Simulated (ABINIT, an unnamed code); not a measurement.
# BaTiO3 (P4mm): one GW calculation in two programs, part 3 of 3

Wanted: a cross-check of GW on BaTiO3 (P4mm) between programs and kinds of potentials.

ABINIT 10.8.3 and the unnamed code; PBE and many-body steps on it, plane waves. Known limits of the many-body steps: not at the basis limit; no spin-orbit coupling; coarse k mesh.

So far. Step 6 (ABINIT, norm-conserving, contour deformation): Against G0W0 in ABINIT (4×4×4 mesh, 188 bands, screening to 176.9 eV, Godby-Needs plasmon pole), the gap moves by +0.022 eV. Step 7 (unnamed code, norm-conserving, Godby-Needs plasmon pole): Against G0W0 in ABINIT (4×4×4 mesh, 188 bands, screening to 176.9 eV, Godby-Needs plasmon pole), the gap moves by +0.016 eV.

The database entry behind the starting cell differs from later determinations by our own check (c/a about 0.6 % short), so it need not match the best structure at ambient conditions.

## 8. The unnamed code, PAW, contour deformation

This step: G0W0 on PBE, plane waves, PAW.

input.yaml

```yaml
crystal:
  lattice:
    - [3.9998, 0.0, 0.0]
    - [0.0, 3.9998, 0.0]
    - [0.0, 0.0, 4.018]
  atoms:
    - { symbol: Ba, position: [0.0, 0.0, 0.0] }
    - { symbol: Ti, position: [0.5, 0.5, 0.49] }
    - { symbol: O, position: [0.5, 0.5, 0.019] }
    - { symbol: O, position: [0.5, 0.0, 0.517] }
    - { symbol: O, position: [0.0, 0.5, 0.517] }
kpoints:
  mp_grid: { grid: [4, 4, 4] }
hamiltonian:
  xc: pbe
scf:
  occupations: { method: fixed }
gw:
  n_empty_bands: 168
  ecut_chi: 176.87
  qp_bands: [v2, c2]
  qp_kpoints: [[0.5, 0.5, 0.5], [0.0, 0.0, 0.0]]
  screening: { model: contour_deformation }
```

On the command line:

```bash
> dft run input.yaml --threads 16 --pin off --max-ram 29491MiB --backend cpu --events-out ev --progress --plain --runs-dir out
```

Numbers of over 12 decimals in the logs are rounded to 6 here.

The program printed:

```text
[...]
Crystal: 5 atoms, lattice volume = 64.282 Å³
Basis set: ecut = 420 eV, 1237 PW (Γ)
Bands: 25, of which v1, the nominal top of the filled ones, is band 20 counted from 1 (19 counted from 0)
Symmetry: 8 space group operations
[...]
k-points: 18 of 64 (time reversal used)
[...]
SCF iter   1: F=—  HF=-10159.568118 eV  |F-HF|=—  |Δ(HF+E_count)|=         —  Δρ=1.27e-3  dr2=4.60e-4  ethr=1.77e-3  ⟨swp⟩=4.2  Hψ=1899  notcnv=0  defer=33
[...]
SCF iter   7: F=-10159.568598 eV  HF=-10159.568598 eV  |F-HF|=4.54e-9  |Δ(HF+E_count)|=   7.39e-9  Δρ=3.36e-6  dr2=6.18e-9  ethr=2.50e-10  ⟨swp⟩=2.2  Hψ=886  notcnv=0
SCF 1 converged in 7 iterations: F = -10159.568598 eV  dr2 = 6.18e-9
[...]
NSCF: frozen V_eff on 18 k-points
G₀W₀ screening: q 1/18
[... further progress lines ...]
SCF converged after 7 iterations
Free energy (F): -10159.568598 eV
[...]
Internal energy: -10159.568598 eV  (E = F + TS)
E sigma→0 (E₀):  -10159.568598 eV
Fermi energy:    10.303626 eV
[...]
--- Band table (eV; the first three rows and the last of 18) ---
  k-point 0: bands = [... 16 lower, 9.1503, 10.0380, 10.0517, 10.0517, 12.1307, 12.3429, 12.3429, 14.3234, ... 1 higher]
  k-point 1: bands = [... 16 lower, 8.7499, 9.0643, 9.8278, 9.8278, 12.1929, 13.1706, 13.1706, 14.3225, ... 1 higher]
  k-point 2: bands = [... 16 lower, 8.4067, 8.4116, 9.6386, 9.6386, 12.2575, 13.8879, 13.8879, 14.3235, ... 1 higher]
  k-point 17: bands = [... 16 lower, 7.9497, 10.2209, 10.2209, 10.3036, 14.5021, 14.5021, 14.5030, 16.9430, ... 1 higher]
--- G₀W₀: contour deformation, 7 samples at zero and on the imaginary axis and 1 off it, 64 q-points, 168 empty bands' worth ---
[...]
bands read: the sum over 188 bands ends inside a degenerate multiplet in 1 slot, whose members it reads at an even weight; the widest, k=17: bands 188 to 189 (counted from 1) at 1/2 each
[...]
0    19     10.0517   -25.6828     4.3350   -21.1310  0.7193     9.8339     9.8349  root
     0    20     10.0517   -25.6828     4.3350   -21.1310  0.7193     9.8339     9.8349  root
     0    21     12.1307   -12.5845    -6.4359   -20.2537  0.7299    13.3983    13.3640  root
     0    22     12.3429   -13.0871    -6.1235   -20.4362  0.7286    13.6022    13.5685  root
    17    19     10.2209   -25.8321     4.8366   -20.7635  0.7101     9.9878     9.9889  root
    17    20     10.3036   -25.8662     4.8617   -20.7852  0.7086    10.0833    10.0843  root
    17    21     14.5021   -14.7293    -7.6403   -23.6637  0.6644    15.8709    15.7961  root
    17    22     14.5021   -14.7293    -7.6403   -23.6637  0.6644    15.8709    15.7961  root
```

It took 54 s on 16 threads of Arm Neoverse N1, shared host; peak memory 2 GiB.

This step gave:

```
G0W0 gap on the points computed : 3.280 eV
starting gap on the mesh        : 1.827 eV
Z at the valence top            : 0.7086
Z at the conduction bottom      : 0.7299
k of the valence top            : -0.5, -0.5, -0.5
k of the conduction bottom      : 0, 0, 0
gap by the linearised equation  : 3.315 eV
```

Against G0W0 in ABINIT (4×4×4 mesh, 188 bands, screening to 176.9 eV, contour deformation), the gap moves by −0.012 eV.

## 9. The unnamed code, norm-conserving, contour deformation

This step: G0W0 on PBE, plane waves, norm-conserving pseudopotentials.

input.yaml, as its differences from that of step 8:

```diff
@@ -15,2 +15,3 @@
   xc: pbe
+  pseudopotentials: { kind: nc, accuracy: standard }
 scf:
@@ -23 +24,4 @@
   screening: { model: contour_deformation }
+  pair_densities: pseudo
+basis:
+  ecutwfc: 1034.03
```

The program printed:

```text
[...]
Crystal: 5 atoms, lattice volume = 64.282 Å³
Basis set: ecut = 1034.03 eV, 4929 PW (Γ)
Bands: 25, of which v1, the nominal top of the filled ones, is band 20 counted from 1 (19 counted from 0)
Symmetry: 8 space group operations
[...]
k-points: 18 of 64 (time reversal used)
[...]
0    21     12.1913   -11.4152    -6.1432   -18.8287  0.7320    13.4979    13.4615  root
     0    22     12.4025   -11.8944    -5.8568   -19.0139  0.7307    13.7009    13.6651  root
    17    19     10.2651   -24.9864     4.8491   -19.9259  0.7108    10.0528    10.0538  root
    17    20     10.3476   -25.0176     4.8734   -19.9464  0.7094    10.1490    10.1499  root
    17    21     14.5689   -13.1861    -7.3250   -21.8581  0.6667    15.9981    15.9161  root
    17    22     14.5689   -13.1861    -7.3250   -21.8581  0.6667    15.9981    15.9161  root
[key lines of the parts left out:]
SCF converged after 9 iterations
Free energy (F): -3736.057155 eV
Fermi energy:    10.347628 eV
```

Run time: 70 s. Hardware: 16 threads; peak memory 3.8 GiB.

Numbers from this step:

```
G0W0 gap on the points computed : 3.312 eV
starting gap on the mesh        : 1.844 eV
k of the valence top            : -0.5, -0.5, -0.5
k of the conduction bottom      : 0, 0, 0
gap by the linearised equation  : 3.349 eV
```

Against G0W0 in ABINIT (4×4×4 mesh, 188 bands, screening to 176.9 eV, contour deformation), the gap moves by +0.020 eV.

## 10. The runs together

Times are wall times on the hardware named with each run, good to a factor of about two.

| run | mesh | bands | screening cutoff (eV) | DFT gap (eV) | gap on the mesh (eV) | direct (eV) | ε∞ used | time |
| --- | --- | --- | --- | --- | --- | --- | --- | --- |
| ABINIT, norm-conserving, Godby-Needs plasmon pole | 4×4×4 | 188 | 176.9 | 1.826 | 3.270 | 3.566 | 6.18 | - |
| ABINIT, norm-conserving, contour deformation | 4×4×4 | 188 | 176.9 | 1.826 | 3.292 | 3.579 | 6.33 | - |
| unnamed code, norm-conserving, Godby-Needs plasmon pole | 4×4×4 | 188 | 176.87 | 1.844 | 3.286 | - | 6.31 | 38 s |
| unnamed code, PAW, contour deformation | 4×4×4 | 188 | 176.87 | 1.827 | 3.280 | - | 6.37 | 54 s |
| unnamed code, norm-conserving, contour deformation | 4×4×4 | 188 | 176.87 | 1.844 | 3.312 | - | 6.31 | 70 s |

## 11. Results

```json
{
  "ABINIT, norm-conserving, Godby-Needs plasmon pole": "3.270 eV",
  "ABINIT, norm-conserving, contour deformation": "3.292 eV",
  "unnamed code, norm-conserving, Godby-Needs plasmon pole": "3.286 eV",
  "unnamed code, PAW, contour deformation": "3.280 eV",
  "unnamed code, norm-conserving, contour deformation": "3.312 eV",
  "known limits": "not at the basis limit; no spin-orbit coupling; coarse k mesh"
}
```

In words: unnamed code, norm-conserving, Godby-Needs plasmon pole lies +0.016 eV from ABINIT, norm-conserving, Godby-Needs plasmon pole; the starts differ by +0.018 eV and the shifts by −0.001 eV. The unnamed code solves the quasiparticle equation for its root while ABINIT linearises it; linearised, the unnamed code gives 3.298 eV, +0.028 eV from ABINIT. The unnamed code, PAW, contour deformation lies −0.012 eV from ABINIT, norm-conserving, contour deformation; the starts differ by +0.001 eV and the shifts by −0.014 eV. The unnamed code solves the quasiparticle equation for its root while ABINIT linearises it; linearised, the unnamed code gives 3.315 eV, +0.023 eV from ABINIT. The unnamed code, norm-conserving, contour deformation lies +0.020 eV from ABINIT, norm-conserving, contour deformation; the starts differ by +0.018 eV and the shifts by +0.002 eV. The unnamed code solves the quasiparticle equation for its root while ABINIT linearises it; linearised, the unnamed code gives 3.349 eV, +0.057 eV from ABINIT. Rows with PAW differ in potentials and in the treatment of core-valence exchange; only pairs with norm-conserving files and the same frequency model test the programs themselves. The unnamed code builds its density on the GW mesh itself and its time holds the whole chain; ABINIT read a density from a denser mesh. Bands and cutoff are finite, so the gap is not at the basis limit. The miss can reach some tenths of an eV and take either sign; the mesh is an error of its own. In the G0W0 runs levels were corrected at 2 k points alone, so a gap called «on the mesh» is the least over those, and an edge elsewhere would be missed. The 4×4×4 mesh is coarse for this cell (its supercell is 16 Å along the shortest edge). The RPA ε∞ on it, from the PBE start, is 6.06 and 6.43; such meshes misread the long-range screening, most where the gap is narrow. The many-body steps are scalar-relativistic: spin-orbit coupling is not in them.

[Paths, hosts, dates, memory and timing lines, banners, echoed tables and standing remarks are left out of the program output.]

[Logs are printed without paths, hosts, clocks, repeated set-up lines and the standing remarks that a program may print on its own settings, such as how far it seeks lower states.]

[Runs of the session that timed out or met a known fault of the program may be left out.]

[Hosts, paths, dates, database ids (printed as entryN), source tags and the programs' standing remarks are cut or masked in the printed files.]

[G0W0 gaps are taken among the corrected bands and points alone; a level outside them can change the order at an edge.]

[Where the unnamed code stands beside ABINIT at settings called matched, ABINIT's density can come from a denser mesh and the files from another edition; pairs whose starting gaps differed by over 0.03 eV were left out, so agreement reads better than it is.]
